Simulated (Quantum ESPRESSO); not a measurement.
## VO2: which magnetic order is lowest

Wanted: the moments of VO2 and the energy of each order that was tried.

Main program and level: Quantum ESPRESSO 7.5; LDA with U = 2.56 eV on V d (ortho-atomic projectors); plane waves with GBRV 1.5 LDA potentials, no spin-orbit coupling.

Report form: the programs' logs are mostly left out.

The database entry behind the starting cell differs from later determinations by our own check (a about 0.6 % short), so it need not match the best structure at ambient conditions.

## Step 1: The starting structure

It takes space group P4_2/mnm (No. 136, tetragonal). The conventional cell has a = 4.530 Å, b = 4.530 Å, c = 2.869 Å, α = 90.00°, β = 90.00°, γ = 90.00°. Nearest to V lie 6 O at 1.90 to 1.95 Å. Nearest to O lie 3 V at 1.90 to 1.95 Å. Farther neighbours and most contacts between anions are not listed.

The cell comes from the Crystallography Open Database.

## Step 2: Run 1, typed as ferro ++

The signs are those of the starting moments on the seeded atoms, the atoms that are given a moment.

pw.in reads:

```
&CONTROL
  calculation = 'scf'
  prefix = 'pwscf'
  outdir = './tmp'
  pseudo_dir = './pseudo'
  disk_io = 'nowf'
  tprnfor = .true.
  tstress = .true.
/
&SYSTEM
  ibrav = 0
  nat = 6
  ntyp = 2
  ecutwfc = 40
  ecutrho = 280
  nbnd = 37
  occupations = 'smearing'
  smearing = 'fd'
  degauss = 0.00734986
  nspin = 2
  starting_magnetization(1) = 0.1538
  starting_magnetization(2) = 0
/
&ELECTRONS
  conv_thr = 1.2d-08
  electron_maxstep = 150
  mixing_beta = 0.3
/
ATOMIC_SPECIES
V      50.9415 v_lda_v1.4.uspp.F.UPF
O      15.9990 o_lda_v1.2.uspp.F.UPF
CELL_PARAMETERS angstrom
   4.5300000000    0.0000000000    0.0000000000
   0.0000000000    4.5300000000    0.0000000000
   0.0000000000    0.0000000000    2.8690000000
ATOMIC_POSITIONS crystal
V       0.0000000000    0.0000000000    0.0000000000
V       0.5000000000    0.5000000000    0.5000000000
O       0.3050000000    0.3050000000    0.0000000000
O       0.1950000000    0.8050000000    0.5000000000
O       0.6950000000    0.6950000000    0.0000000000
O       0.8050000000    0.1950000000    0.5000000000
K_POINTS automatic
8 8 8 0 0 0
HUBBARD {ortho-atomic}
U V-3d 2.5600
```

Launch:

```
OMP_NUM_THREADS=1 mpirun -n 2 pw.x -nk 2 -in pw.in > pw.out
```

Elapsed: 1.9 min, on 2 MPI ranks of Intel Xeon Platinum 8488C (Sapphire Rapids), shared host; peak memory 0.46 GiB.

Spin moment in the atom's sphere by atom:

```csv
atom,spin moment in the atom's sphere (μB)
V1,0.914
V2,0.914
O3,-0.099
O4,-0.099
O5,-0.099
O6,-0.099
```

This step gave:

* smearing term TS: 0.1229 eV
* pressure: -6.463 GPa
* magnetization: 2 μB
* absolute magnetization: 2.858 μB
* final state: ferromagnetic

## Step 3: Run 2 (antiferro +−)

Edit pw.in of step 2 so:

```diff
@@ -12,6 +12,6 @@
   nat = 6
-  ntyp = 2
+  ntyp = 3
   ecutwfc = 40
   ecutrho = 280
-  nbnd = 37
+  nbnd = 35
   occupations = 'smearing'
@@ -21,3 +21,4 @@
   starting_magnetization(1) = 0.1538
-  starting_magnetization(2) = 0
+  starting_magnetization(2) = -0.1538
+  starting_magnetization(3) = 0
 /
@@ -29,3 +30,4 @@
 ATOMIC_SPECIES
-V      50.9415 v_lda_v1.4.uspp.F.UPF
+V1     50.9415 v_lda_v1.4.uspp.F.UPF
+V2     50.9415 v_lda_v1.4.uspp.F.UPF
 O      15.9990 o_lda_v1.2.uspp.F.UPF
@@ -36,4 +38,4 @@
 ATOMIC_POSITIONS crystal
-V       0.0000000000    0.0000000000    0.0000000000
-V       0.5000000000    0.5000000000    0.5000000000
+V1      0.0000000000    0.0000000000    0.0000000000
+V2      0.5000000000    0.5000000000    0.5000000000
 O       0.3050000000    0.3050000000    0.0000000000
@@ -45,2 +47,3 @@
 HUBBARD {ortho-atomic}
-U V-3d 2.5600
+U V1-3d 2.5600
+U V2-3d 2.5600
```

Wall time 5.1 min (2 MPI ranks); peak memory 0.54 GiB; 10 min of CPU time.

Spin moment in the atom's sphere by atom:

```csv
atom,spin moment in the atom's sphere (μB)
V1,0.751
V2,-0.751
O3,0.050
O4,-0.050
O5,0.050
O6,-0.050
```

Numbers from this step:

| Property | Result |
| --- | --- |
| smearing term TS | 0.1281 eV |
| pressure | -7.067 GPa |
| magnetization | 0 μB |
| absolute magnetization | 2.191 μB |
| final state | antiferromagnetic |

## Step 4: Run 3 (no spin polarisation)

Edit pw.in of step 3 so:

```diff
@@ -12,3 +12,3 @@
   nat = 6
-  ntyp = 3
+  ntyp = 2
   ecutwfc = 40
@@ -19,6 +19,2 @@
   degauss = 0.00734986
-  nspin = 2
-  starting_magnetization(1) = 0.1538
-  starting_magnetization(2) = -0.1538
-  starting_magnetization(3) = 0
 /
@@ -30,4 +26,3 @@
 ATOMIC_SPECIES
-V1     50.9415 v_lda_v1.4.uspp.F.UPF
-V2     50.9415 v_lda_v1.4.uspp.F.UPF
+V      50.9415 v_lda_v1.4.uspp.F.UPF
 O      15.9990 o_lda_v1.2.uspp.F.UPF
@@ -38,4 +33,4 @@
 ATOMIC_POSITIONS crystal
-V1      0.0000000000    0.0000000000    0.0000000000
-V2      0.5000000000    0.5000000000    0.5000000000
+V       0.0000000000    0.0000000000    0.0000000000
+V       0.5000000000    0.5000000000    0.5000000000
 O       0.3050000000    0.3050000000    0.0000000000
@@ -47,3 +42,2 @@
 HUBBARD {ortho-atomic}
-U V1-3d 2.5600
-U V2-3d 2.5600
+U V-3d 2.5600
```

Elapsed: 44 s, on 2 MPI ranks; peak memory 0.29 GiB; 87 s of CPU time.

Numbers from this step:

```
smearing term TS : 0.1732 eV
pressure         : -10.35 GPa
final state      : non-magnetic (no spin polarisation)
```

## Step 5: What a mistake does

One input was spoiled on purpose, to see how the program answers.

Edit pw.in of step 4 so:

```diff
@@ -15,3 +15,3 @@
   ecutrho = 280
-  nbnd = 35
+  nbnd = 37
   occupations = 'smearing'
@@ -19,6 +19,8 @@
   degauss = 0.00734986
-/
+  nspin = 2
+  starting_magnetization(1) = 0.1538
+  starting_magnetization(2) = 0
 &ELECTRONS
   conv_thr = 1.2d-08
-  electron_maxstep = 150
+  electron_maxstep = 75
   mixing_beta = 0.3
```

It took 0.65 s on 2 MPI ranks; peak memory 0.06 GiB.

The program refused the input before any cycle.

The program's message: “read_namelists (1): bad line in namelist &system: "&ELECTRONS" (error could be in the previous line)”

The fault put into the input: a namelist without its slash.

## Step 6: The states side by side

An order is kept where moments of 0.15 μB or more survive with the typed signs; meshes match where a doubled cell samples the same k points as the first cell.

Orders:

```csv
start,final state,typed order kept,energy over the lowest (meV a seeded atom),largest site moment (μB),net moment (μB a cell of the first run),mesh matched,CPU time (s)
ferro ++,ferromagnetic,yes,0,0.9137,2,yes,232
antiferro +-,antiferromagnetic,yes,134,0.751,0,yes,612.8
no spin polarisation,non-magnetic,-,237.9,0,0,yes,86.86
```

## Step 7: The lowest state again, with its states saved

Edit pw.in of step 5 so:

```diff
@@ -5,3 +5,3 @@
   pseudo_dir = './pseudo'
-  disk_io = 'nowf'
+  disk_io = 'low'
   tprnfor = .true.
@@ -11,2 +11,3 @@
   ibrav = 0
+  celldm(1) = 8
   nat = 6
@@ -15,3 +16,3 @@
   ecutrho = 280
-  nbnd = 37
+  nbnd = 41
   occupations = 'smearing'
@@ -22,5 +23,6 @@
   starting_magnetization(2) = 0
+/
 &ELECTRONS
   conv_thr = 1.2d-08
-  electron_maxstep = 75
+  electron_maxstep = 150
   mixing_beta = 0.3
@@ -30,6 +32,6 @@
 O      15.9990 o_lda_v1.2.uspp.F.UPF
-CELL_PARAMETERS angstrom
-   4.5300000000    0.0000000000    0.0000000000
-   0.0000000000    4.5300000000    0.0000000000
-   0.0000000000    0.0000000000    2.8690000000
+CELL_PARAMETERS alat
+   1.0700574180693    0.0000000000000    0.0000000000000
+   0.0000000000000    1.0700574180693    0.0000000000000
+   0.0000000000000    0.0000000000000    0.6777030314439
 ATOMIC_POSITIONS crystal
```

Run time: 2 min. Hardware: 2 MPI ranks; peak memory 0.41 GiB; 4.1 min of CPU time.

This step gave:

- smearing term TS: 0.1229 eV
- pressure: -6.467 GPa
- magnetization: 2 μB
- absolute magnetization: 2.858 μB
- final state: ferromagnetic
- largest moment: 0.9137 μB

## Step 8: Projections on atomic orbitals

projwfc.x projects the saved states on orthogonalised atomic orbitals of the pseudopotential files.

Wall time 2.8 s (2 MPI ranks); peak memory 0.13 GiB.

```csv
atom,moment in the sphere (μB),Löwdin moment (μB),Löwdin charge (e)
V1,0.914,1.241,11.646
V2,0.914,1.241,11.646
O3,-0.099,-0.125,6.638
O4,-0.099,-0.125,6.638
O5,-0.099,-0.125,6.638
O6,-0.099,-0.125,6.638
```

## Step 9: Occupations of the corrected shells in the lowest state

Occupations of the Hubbard shells:

```csv
block,type,shell,spin,electrons,occupation numbers
1,V,3d,up,2.24,0.350 0.362 0.367 0.528 0.632
1,V,3d,down,1.01,0.119 0.146 0.158 0.282 0.305
2,V,3d,up,2.24,0.350 0.362 0.367 0.528 0.632
2,V,3d,down,1.01,0.119 0.146 0.158 0.282 0.305
```

## Step 10: Outcome

```yaml
lowest_state_found: ferromagnetic (from ferro ++)
largest_site_moment: 0.914 μB
next_state_with_moments: antiferromagnetic, 134 meV a seeded atom higher
state_without_moments_under_the_same_u: 238 meV a seeded atom higher
```

**Reading.** Under a U the spinless run pays the Hubbard penalty of a partly filled shell, so its energy overstates what forming the moments gains. The largest moment reads 0.91 μB in the sphere and 1.24 μB by Löwdin projection; a site moment hangs on how space is shared out. Only these 3 starts were compared; other wavevectors, canted and longer-period orders were not. Energies are free energies at an electronic temperature of 1160 K, which lowers moments and differences where the moments are itinerant. The smearing term is large for its width, so states at the Fermi level are partly filled: at this level the cell is a metal or has a gap of a few widths at most.

[Logs and program files are shortened in this print: banners, set-up blocks, solver, clock and traceback lines can be left out without a mark of their own.]

[Logs are printed without paths, hosts, clocks, repeated set-up lines and the standing remarks that a program may print on its own settings, such as how far it seeks lower states.]

[Hosts, paths, dates, database ids (printed as entryN), source tags and the programs' standing remarks are cut or masked in the printed files.]

[Where a cell is said to come from a database of computed structures, the database is the Materials Project.]
